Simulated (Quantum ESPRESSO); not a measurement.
# Bands by layer and vacuum level of bilayer T-CdBr2, part 3 of 3

Aim: the bands that angle-resolved photoemission would see on bilayer T-CdBr2, and the vacuum level. Spin–orbit coupling is left out of the bands unless a step names it.

Quantum ESPRESSO 7.5; DFT, PBEsol, plane waves, ultrasoft GBRV pseudopotentials, scalar-relativistic.

So far, gap on the k-mesh (eV): step 2 (relaxation) 3.04.

**5. Bands by layer**

The bands are solved at chosen points on the fixed potential, and their plane-wave coefficients give each state's share by layer.

Input file bands.in:

```
&control
  calculation = 'bands'
  prefix = 'pes'
  outdir = './tmp'
  pseudo_dir = './pp'
  verbosity = 'high'
/
&system
  ibrav = 0
  nat = 6
  ntyp = 2
  ecutwfc = 40.0
  ecutrho = 200.0
  occupations = 'smearing'
  nbnd = 37
  smearing = 'fd'
  degauss = 0.00147
/
&electrons
  conv_thr = 3.6e-08
  mixing_beta = 0.3
  electron_maxstep = 120
  mixing_mode = 'local-TF'
  diago_full_acc = .true.
/
ATOMIC_SPECIES
Br 79.9040 br_pbesol_v1.4.uspp.F.UPF
Cd 112.4140 cd_pbesol_v1.uspp.F.UPF
CELL_PARAMETERS angstrom
 3.949999880 0.000000000 0.000000000
 -1.974999940 3.420798650 0.000000000
 0.000000000 0.000000000 24.334997310
ATOMIC_POSITIONS crystal
Br 0.000000000 0.000000000 0.691929200
Cd 0.333333330 0.666666670 0.627701990
Br 0.666666670 0.333333330 0.563710510
Br 0.333333330 0.666666670 0.436289490
Cd 0.666666670 0.333333330 0.372298010
Br 0.000000000 0.000000000 0.308070800
K_POINTS crystal
48
 0.33333333 0.33333333 0.00000000 1
 0.31666667 0.31666667 0.00000000 1
 0.30000000 0.30000000 0.00000000 1
 0.28333333 0.28333333 0.00000000 1
 0.26666667 0.26666667 0.00000000 1
 0.25000000 0.25000000 0.00000000 1
 ! [... 40 more points ...]
 0.36666667 0.26666667 0.00000000 1
 0.35000000 0.30000000 0.00000000 1
```

On the command line:

```
OMP_NUM_THREADS=1 mpirun -n 4 pw.x -nk 4 -in bands.in > bands.out
```

The log of the run:

```text
[banner, memory and clock lines left out]
Program PWSCF v.7.5 starts

          URL

     Atomic positions and unit cell read from directory:
     ./tmp/pes.save/

     Message from routine setup:
     using ibrav=0 with symmetry is DISCOURAGED, use correct ibrav instead

     G-vector sticks info

     bravais-lattice index     =            0
     lattice parameter (alat)  =       7.4644  a.u.
     unit-cell volume          =    2218.9755 (a.u.)^3
     number of atoms/cell      =            6
     number of atomic types    =            2
     number of electrons       =        52.00
     number of Kohn-Sham states=           37
     kinetic-energy cutoff     =      40.0000  Ry
     charge density cutoff     =     200.0000  Ry
     Exchange-correlation= SLA  PW   PSX  PSC
                           (   1   4  10   8   0   0   0)

     celldm(1)=   7.464418  celldm(2)=   0.000000  celldm(3)=   0.000000
     celldm(4)=   0.000000  celldm(5)=   0.000000  celldm(6)=   0.000000

     crystal axes: (cart. coord. in units of alat)
               a(1) = (   1.000000   0.000000   0.000000 )
               a(2) = (  -0.500000   0.866025   0.000000 )
               a(3) = (   0.000000   0.000000   6.160759 )

     reciprocal axes: (cart. coord. in units 2 pi/alat)
               b(1) = (  1.000000  0.577351 -0.000000 )
               b(2) = (  0.000000  1.154701  0.000000 )
               b(3) = (  0.000000 -0.000000  0.162318 )

     PseudoPot. # 1 for Br read from file:
     ./pp/br_pbesol_v1.4.uspp.F.UPF
     Pseudo is Ultrasoft + core correction, Zval =  7.0
     Generated by new atomic code, or converted to UPF format
     Using radial grid of  879 points,  6 beta functions with:
                l(1) =   0
                l(2) =   0
                l(3) =   1
                l(4) =   1
                l(5) =   2
                l(6) =   2
     Q(r) pseudized with  8 coefficients,  rinner =    1.200   1.200   1.200
                                                       1.200   1.200

     PseudoPot. # 2 for Cd read from file:
     ./pp/cd_pbesol_v1.uspp.F.UPF
     Pseudo is Ultrasoft + core correction, Zval = 12.0
     Generated by new atomic code, or converted to UPF format
     Using radial grid of  889 points,  6 beta functions with:
                l(1) =   0
                l(2) =   0
                l(3) =   1
                l(4) =   1
                l(5) =   2
                l(6) =   2
     Q(r) pseudized with  6 coefficients,  rinner =    1.000   1.000   1.000
                                                       1.000   1.000

     atomic species   valence    mass     pseudopotential
     Br                7.00    79.90400     Br( 1.00)
     Cd               12.00   112.41400     Cd( 1.00)

     12 Sym. Ops., with inversion, found

                                    s                        frac. trans.

      isym =  1     identity

 cryst.   s( 1) = (     1          0          0      )
                  (     0          1          0      )
                  (     0          0          1      )

 cart.    s( 1) = (  1.0000000  0.0000000  0.0000000 )
                  (  0.0000000  1.0000000  0.0000000 )
                  (  0.0000000  0.0000000  1.0000000 )

      isym =  2     180 deg rotation - cart. axis [1,0,0]

 cryst.   s( 2) = (     1          0          0      )
                  (    -1         -1          0      )
                  (     0          0         -1      )

 cart.    s( 2) = (  1.0000000  0.0000000  0.0000000 )
                  (  0.0000000 -1.0000000  0.0000000 )
                  (  0.0000000  0.0000000 -1.0000000 )

      isym =  3     120 deg rotation - cryst. axis [0,0,1]

 cryst.   s( 3) = (     0          1          0      )
                  (    -1         -1          0      )
                  (     0          0          1      )

 cart.    s( 3) = ( -0.5000000 -0.8660258  0.0000000 )
[...]
isym =  4     120 deg rotation - cryst. axis [0,0,-1]

 cryst.   s( 4) = (    -1         -1          0      )
[...]
cart.    s( 4) = ( -0.5000000  0.8660258  0.0000000 )
[...]
isym =  5     180 deg rotation - cryst. axis [0,1,0]

 cryst.   s( 5) = (    -1         -1          0      )
[...]
cart.    s( 5) = ( -0.5000000 -0.8660258  0.0000000 )
[...]
isym =  6     180 deg rotation - cryst. axis [1,1,0]

 cryst.   s( 6) = (     0          1          0      )
[...]
cart.    s( 6) = ( -0.5000000  0.8660258  0.0000000 )
[...]
isym =  7     inversion

 cryst.   s( 7) = (    -1          0          0      )
[...]
cart.    s( 7) = ( -1.0000000  0.0000000  0.0000000 )
[...]
isym =  8     inv. 180 deg rotation - cart. axis [1,0,0]

 cryst.   s( 8) = (    -1          0          0      )
[...]
cart.    s( 8) = ( -1.0000000  0.0000000  0.0000000 )
[...]
isym =  9     inv. 120 deg rotation - cryst. axis [0,0,1]

 cryst.   s( 9) = (     0         -1          0      )
[...]
cart.    s( 9) = (  0.5000000  0.8660258  0.0000000 )
[...]
isym = 10     inv. 120 deg rotation - cryst. axis [0,0,-1]

 cryst.   s(10) = (     1          1          0      )
[...]
k(    3) = (   0.3000000   0.5196155   0.0000000), wk =   0.0416667
        k(    4) = (   0.2833333   0.4907480   0.0000000), wk =   0.0416667
        k(    5) = (   0.2666667   0.4618804   0.0000000), wk =   0.0416667
        k(    6) = (   0.2500000   0.4330129   0.0000000), wk =   0.0416667
        k(    7) = (   0.2333333   0.4041454   0.0000000), wk =   0.0416667
        k(    8) = (   0.2166667   0.3752779   0.0000000), wk =   0.0416667
        k(    9) = (   0.2000000   0.3464103   0.0000000), wk =   0.0416667
        k(   10) = (   0.1833333   0.3175428   0.0000000), wk =   0.0416667
[...]
cryst. coord.
[...]
k(   44) = (   0.4166667   0.1666667   0.0000000), wk =   0.0416667
        k(   45) = (   0.4000000   0.2000000   0.0000000), wk =   0.0416667
        k(   46) = (   0.3833333   0.2333333   0.0000000), wk =   0.0416667
        k(   47) = (   0.3666667   0.2666667   0.0000000), wk =   0.0416667
        k(   48) = (   0.3500000   0.3000000   0.0000000), wk =   0.0416667

     Dense  grid:   106059 G-vectors     FFT dimensions: (  36,  36, 216)

     Smooth grid:    75569 G-vectors     FFT dimensions: (  32,  32, 192)

     Dynamical RAM for                 wfc:       5.35 MB

     Dynamical RAM for     wfc (w. buffer):       5.35 MB

     Dynamical RAM for           str. fact:       3.24 MB

     Dynamical RAM for           local pot:       0.00 MB

     Dynamical RAM for          nlocal pot:      15.62 MB

     Dynamical RAM for                qrad:       2.27 MB

     Dynamical RAM for          rho,v,vnew:      11.26 MB

     Dynamical RAM for           G-vectors:       6.65 MB

     Dynamical RAM for          h,s,v(r/c):       0.25 MB

     Dynamical RAM for          <psi|beta>:       0.06 MB

     Dynamical RAM for                 psi:      10.70 MB

     Dynamical RAM for                hpsi:      10.70 MB

     Dynamical RAM for                spsi:      10.70 MB

     Dynamical RAM for      wfcinit/wfcrot:      10.74 MB

     Dynamical RAM for           addusdens:      78.08 MB

     Check: negative core charge=   -0.000001

     The potential is recalculated from file :
     ./tmp/pes.save/charge-density

     negative rho (up, down):  4.853E-02 0.000E+00
     Starting wfcs are   34 randomized atomic wfcs +    3 random wfcs

     Band Structure Calculation
     Davidson diagonalization with overlap

     Computing kpt #:     1  of    12 on this pool

     Computing kpt #:     2  of    12 on this pool

     Computing kpt #:     3  of    12 on this pool

     Computing kpt #:     4  of    12 on this pool
     c_bands:  2 eigenvalues not converged

     Computing kpt #:     5  of    12 on this pool

     Computing kpt #:     6  of    12 on this pool

     Computing kpt #:     7  of    12 on this pool

     Computing kpt #:     8  of    12 on this pool

     Computing kpt #:     9  of    12 on this pool

     Computing kpt #:    10  of    12 on this pool

     Computing kpt #:    11  of    12 on this pool
     c_bands:  1 eigenvalues not converged

     Computing kpt #:    12  of    12 on this pool

     ethr =  6.92E-11,  avg # of iterations =100.3

     End of band structure calculation

          k = 0.3333 0.5774 0.0000 (  9420 PWs)   bands (ev):

   -14.8978 -14.8978 -14.8587 -14.8587  -8.3388  -8.3315  -8.3313  -8.3313
    -8.2100  -8.2100  -8.2081  -8.2081  -8.1744  -8.1744  -5.1968  -5.1968
    -4.0518  -3.9879  -3.9879  -3.8572  -3.6101  -3.6101  -2.2031  -2.1065
    -2.1065  -2.0091   2.8279   2.8279   5.4068   5.7356   5.7356   6.1041
     7.5056   7.5056   7.7083   7.8415   7.8415

          k = 0.3167 0.5485 0.0000 (  9422 PWs)   bands (ev):

   -14.9057 -14.8934 -14.8598 -14.8597  -8.3531  -8.3471  -8.3228  -8.3197
    -8.2173  -8.2144  -8.2067  -8.2022  -8.1722  -8.1674  -5.2145  -5.1815
    -4.0818  -4.0313  -3.9224  -3.8641  -3.6385  -3.5140  -2.2360  -2.1186
    -2.0785  -1.9896   2.7932   2.8516   5.4094   5.6636   5.7919   6.1025
     7.4147   7.4627   7.7310   7.8342   7.8365

          k = 0.3000 0.5196 0.0000 (  9422 PWs)   bands (ev):

   -14.9181 -14.8938 -14.8628 -14.8615  -8.3729  -8.3655  -8.3167  -8.3140
    -8.2224  -8.2160  -8.2090  -8.2038  -8.1621  -8.1567  -5.2315  -5.1675
[...]
7.2630   7.3711   7.7051   7.8016   7.8049

          k = 0.2833 0.4907 0.0000 (  9422 PWs)   bands (ev):

[...]
7.1173   7.2502   7.5954   7.7544   7.7650

          k = 0.2667 0.4619 0.0000 (  9428 PWs)   bands (ev):

[...]
6.9889   7.1150   7.4284   7.6841   7.7201

          k = 0.2500 0.4330 0.0000 (  9440 PWs)   bands (ev):

[...]
6.8805   6.9701   7.2354   7.5840   7.6190

          k = 0.2333 0.4041 0.0000 (  9449 PWs)   bands (ev):

[...]
6.7887   6.8133   7.0315   7.4542   7.4602

          k = 0.2167 0.3753 0.0000 (  9465 PWs)   bands (ev):

[...]
6.6447   6.6957   6.8304   7.2997   7.3134

          k = 0.2000 0.3464 0.0000 (  9479 PWs)   bands (ev):

[...]
6.4821   6.5476   6.6698   7.1815   7.1924

          k = 0.1833 0.3175 0.0000 (  9479 PWs)   bands (ev):

[...]
6.3419   6.3692   6.5499   7.0736   7.1686

[...]
k = 0.4167 0.4330 0.0000 (  9440 PWs)   bands (ev):

[...]
6.4431   7.0585   7.0853   7.1882   8.0124

          k = 0.4000 0.4619 0.0000 (  9442 PWs)   bands (ev):

[...]
6.6167   7.1823   7.2409   7.3574   8.0078

          k = 0.3833 0.4907 0.0000 (  9444 PWs)   bands (ev):

[...]
6.8468   7.3053   7.4213   7.5458   8.0111

          k = 0.3667 0.5196 0.0000 (  9450 PWs)   bands (ev):

[...]
-1.9918  -1.9724   2.7266   2.8563   5.4273   5.5061   5.8577   6.1311
     7.1134   7.4145   7.5937   7.7088   8.0288

          k = 0.3500 0.5485 0.0000 (  9444 PWs)   bands (ev):

   -14.9049 -14.8934 -14.8599 -14.8598  -8.3519  -8.3481  -8.3229  -8.3212
    -8.2231  -8.2165  -8.1993  -8.1984  -8.1729  -8.1678  -5.2150  -5.1824
    -4.0812  -4.0577  -3.9070  -3.8446  -3.6581  -3.5063  -2.2176  -2.1575
    -2.0433  -2.0022   2.7879   2.8520   5.4119   5.6428   5.8047   6.1079
     7.3668   7.4878   7.7045   7.8067   7.9069

     XML data file, pseudopotentials, collected wavefunctions

                                        0.00s GPU  (    1419 calls)
```

Elapsed: 5.8 min, on 4 MPI ranks of Intel Xeon at 2.50GHz (Skylake/Cascade Lake), shared host.

A(k,E), total over k along the path and E. Zero: valence-band maximum.

Ten even steps from '0' (0.0 eV⁻¹) to '9' (14.7 eV⁻¹), each cell a mean:
```
111111111100000011111000011111
000000000111111100001111110000
000000000001010000000000000000
000000000000000000000000000000
000000000000000000000000000000
000000000000000000000000000000
000000000000000000000000000000
000000000000000000000000000000
000001111123432221111111110000
333222334455555422222222233333
011122223432113444321100000100
001221133100000122223333331100
322222210000000001110000012333
333221000000000000011100001233
000000001111111110000122211000
222221111111111111112111111222
000000000000000000000000000000
000000000000000000000000000000
000000000000000000000000000000
000000000000000000000000000000
111110000000000000001111111111
999999998887777889999988899999
```
Columns: k along the path (Å⁻¹) from 0 to 2.51; rows upwards: E (eV) from -6.86 to 4.45.

A(k,E), top over k along the path and E. Zero: valence-band maximum.

Ten even steps from '_' (0.0 eV⁻¹) to '@' (6.8 eV⁻¹), each cell a mean:
```
..................______________........____________........
__________________________________________........__________
____________________________________________________________
____________________________________________________________
____________________________________________________________
____________________________________________________________
____________________________________________________________
____________________________________________________________
__________________....::::::....................____________
::::::......::::::::----------::..................::::::::::
______..........::::::........::----::....__________________
______........::..______________........::::::::::::..______
..............______________________..____________....::::..
::::::....____________________________....____________..::::
____________________________________________..........______
................__________________..........................
____________________________________________________________
____________________________________________________________
____________________________________________________________
____________________________________________________________
..........______________________________....................
@@@@@@@@@@@@@@@@%%%%%%######%%%%%%@@@@@@@@@@%%%%%%@@@@@@@@@@
```
Columns: k along the path (Å⁻¹) from 0 to 2.51; rows upwards: E (eV) from -6.86 to 4.45.

A(k,E), middle over k along the path and E. Zero: valence-band maximum.

Ten even steps from '0' (0.02 eV⁻¹) to '9' (3.72 eV⁻¹), each cell a mean:
```
111111221100000012211000011221
000000000111111110001111110000
000000000011111000000000000000
000000000000000000000000000000
000000000000000000000000000000
000000000000000000000000000000
000000000000000000000000000000
000000000000000000000000000000
000111112346664333333332211000
554444567789998743334444455555
112234434663235677532111111111
012332245211111233345556543210
443334420000000002311111124454
555432000000000000122100001345
000000001111111111001223322100
222222211111111111222222222222
000000000000000000000000000000
000000000000000000000000000000
000000000000000000000000000000
000000000000000000000000000000
000000000000000000000000000000
222222222111111112222222222222
```
Columns: k along the path (Å⁻¹) from 0 to 2.51; rows upwards: E (eV) from -6.86 to 4.45.

Peaks of A(k,E) at the labelled points: for each region the eleven nearest the zero at most, each over 6 % of that point's highest, and the highest may be left out; weight and spread sum the levels within three half widths or 0.3 eV, so near peaks share levels. Peaks of the spectral function, the first 40 of 69 rows:

| point | weight on | E (eV) | A (1/eV) | weight near the peak | rms spread of levels (eV) |
| --- | --- | --- | --- | --- | --- |
| K | total | -6.62 | 23.48 | 10 | 0.068 |
| K | total | -3.6 | 6.518 | 2 | 0 |
| K | total | -2.4 | 10.34 | 4 | 0.071 |
| K | total | -2.02 | 7.497 | 3 | 0.116 |
| K | total | -0.52 | 9.708 | 4 | 0.069 |
| K | total | 4.42 | 6.378 | 2 | 0 |
| K | top | -6.62 | 11.01 | 4.655 | 0.067 |
| K | top | -3.6 | 2.118 | 0.649 | 0 |
| K | top | -2.4 | 3.334 | 1.229 | 0.064 |
| K | top | -2.02 | 2.292 | 0.878 | 0.114 |
| K | top | -0.52 | 2.85 | 1.214 | 0.072 |
| K | top | 4.42 | 2.292 | 0.719 | 0 |
| K | middle | -6.72 | 1.508 | 0.691 | 0.074 |
| K | middle | -6.62 | 1.459 | 0.691 | 0.074 |
| K | middle | -3.6 | 2.282 | 0.702 | 0 |
| K | middle | -2.42 | 3.697 | 1.542 | 0.08 |
| K | middle | -2.02 | 2.912 | 1.245 | 0.12 |
| K | middle | -0.52 | 4.008 | 1.572 | 0.062 |
| K | middle | 4.42 | 1.794 | 0.562 | 0 |
| Γ | total | -6.62 | 15.32 | 6 | 0.086 |
| Γ | total | -3.42 | 3.512 | 1 | 0 |
| Γ | total | -3.08 | 3.496 | 1 | 0 |
| Γ | total | -1.2 | 3.629 | 1 | 0 |
| Γ | total | -0.52 | 14.77 | 5 | 0.036 |
| Γ | total | -0.04 | 12.19 | 4 | 0.033 |
| Γ | total | 3.04 | 3.3 | 1 | 0 |
| Γ | total | 3.72 | 3.297 | 1 | 0 |
| Γ | top | -6.62 | 7.315 | 2.833 | 0.085 |
| Γ | top | -3.42 | 1.136 | 0.318 | 0 |
| Γ | top | -3.08 | 1.311 | 0.38 | 0 |
| Γ | top | -1.2 | 1.169 | 0.328 | 0 |
| Γ | top | -0.52 | 4.02 | 1.352 | 0.035 |
| Γ | top | -0.04 | 3.573 | 1.171 | 0.033 |
| Γ | top | 3.04 | 1.106 | 0.335 | 0 |
| Γ | top | 3.72 | 1.197 | 0.365 | 0 |
| Γ | middle | -3.42 | 1.239 | 0.364 | 0 |
| Γ | middle | -3.08 | 0.875 | 0.24 | 0 |
| Γ | middle | -1.2 | 1.29 | 0.344 | 0 |
| Γ | middle | -0.52 | 6.727 | 2.295 | 0.036 |
| Γ | middle | -0.02 | 5.071 | 1.658 | 0.032 |

States with weight above 0.08 nearest the zero at K of the zone, within the window kept, -6.9 to 4.5 eV (levels that the program groups as degenerate share a row):

| E (eV) | weight, total | weight, top | weight, middle |
| --- | --- | --- | --- |
| -6.58 | 2.00 | 0.90 | 0.20 |
| -3.60 | 2.00 | 0.65 | 0.70 |
| -2.46 | 1.00 | 0.22 | 0.56 |
| -2.39 | 2.00 | 0.74 | 0.51 |
| -2.26 | 1.00 | 0.27 | 0.47 |
| -2.02 | 2.00 | 0.61 | 0.78 |
| -0.61 | 1.00 | 0.35 | 0.29 |
| -0.51 | 2.00 | 0.54 | 0.92 |
| -0.41 | 1.00 | 0.32 | 0.36 |
| 4.42 | 2.00 | 0.72 | 0.56 |

States with weight above 0.08 nearest the zero at Γ of the zone, within the window kept, -6.9 to 4.5 eV (levels that the program groups as degenerate share a row):

| E (eV) | weight, total | weight, top | weight, middle |
| --- | --- | --- | --- |
| -3.42 | 1.00 | 0.32 | 0.36 |
| -3.08 | 1.00 | 0.38 | 0.24 |
| -1.21 | 1.00 | 0.33 | 0.34 |
| -0.55 | 2.00 | 0.46 | 1.09 |
| -0.53 | 1.00 | 0.31 | 0.38 |
| -0.47 | 2.00 | 0.59 | 0.82 |
| -0.07 | 2.00 | 0.65 | 0.69 |
| 0.00 | 2.00 | 0.52 | 0.96 |
| 3.04 | 1.00 | 0.34 | 0.33 |
| 3.72 | 1.00 | 0.36 | 0.27 |

States with weight above 0.08 nearest the zero at M of the zone, within the window kept, -6.9 to 4.5 eV (levels that the program groups as degenerate share a row):

| E (eV) | weight, total | weight, top | weight, middle |
| --- | --- | --- | --- |
| -3.07 | 1.00 | 0.29 | 0.41 |
| -2.90 | 1.00 | 0.33 | 0.34 |
| -1.65 | 1.00 | 0.34 | 0.32 |
| -1.54 | 1.00 | 0.27 | 0.47 |
| -1.44 | 1.00 | 0.29 | 0.42 |
| -1.43 | 1.00 | 0.31 | 0.38 |
| -0.58 | 1.00 | 0.34 | 0.32 |
| -0.26 | 1.00 | 0.30 | 0.40 |
| -0.16 | 1.00 | 0.30 | 0.40 |
| -0.10 | 1.00 | 0.26 | 0.48 |

**6. What came out**

```json
{"ionisation potential": "7.13 eV", "electron affinity (Kohn–Sham)": "4.09 eV"}
```

**Reading.** The valence top of bilayer T-CdBr2 lies 7.13 eV below the vacuum and the lowest empty level 4.09 eV. The gap on the path is direct at Γ. The in-plane lattice is the parent's, not this functional's own, and band edges are sensitive to such strain. Spin–orbit coupling is left out, which matters for the heavy atoms here. The affinity uses the Kohn–Sham gap, which is too small, so the true affinity is lower and the true ionisation potential usually higher.

[Logs are printed without paths, hosts, clocks, repeated set-up lines and the standing remarks that a program may print on its own settings, such as how far it seeks lower states.]

[Hosts, paths, dates, database ids (printed as entryN), source tags and the programs' standing remarks are cut or masked in the printed files.]

[Maps of the electrostatic potential energy from the unnamed code leave out the sawtooth potential of an applied field or a dipole correction, so their vacuum need not be flat; work functions include it.]
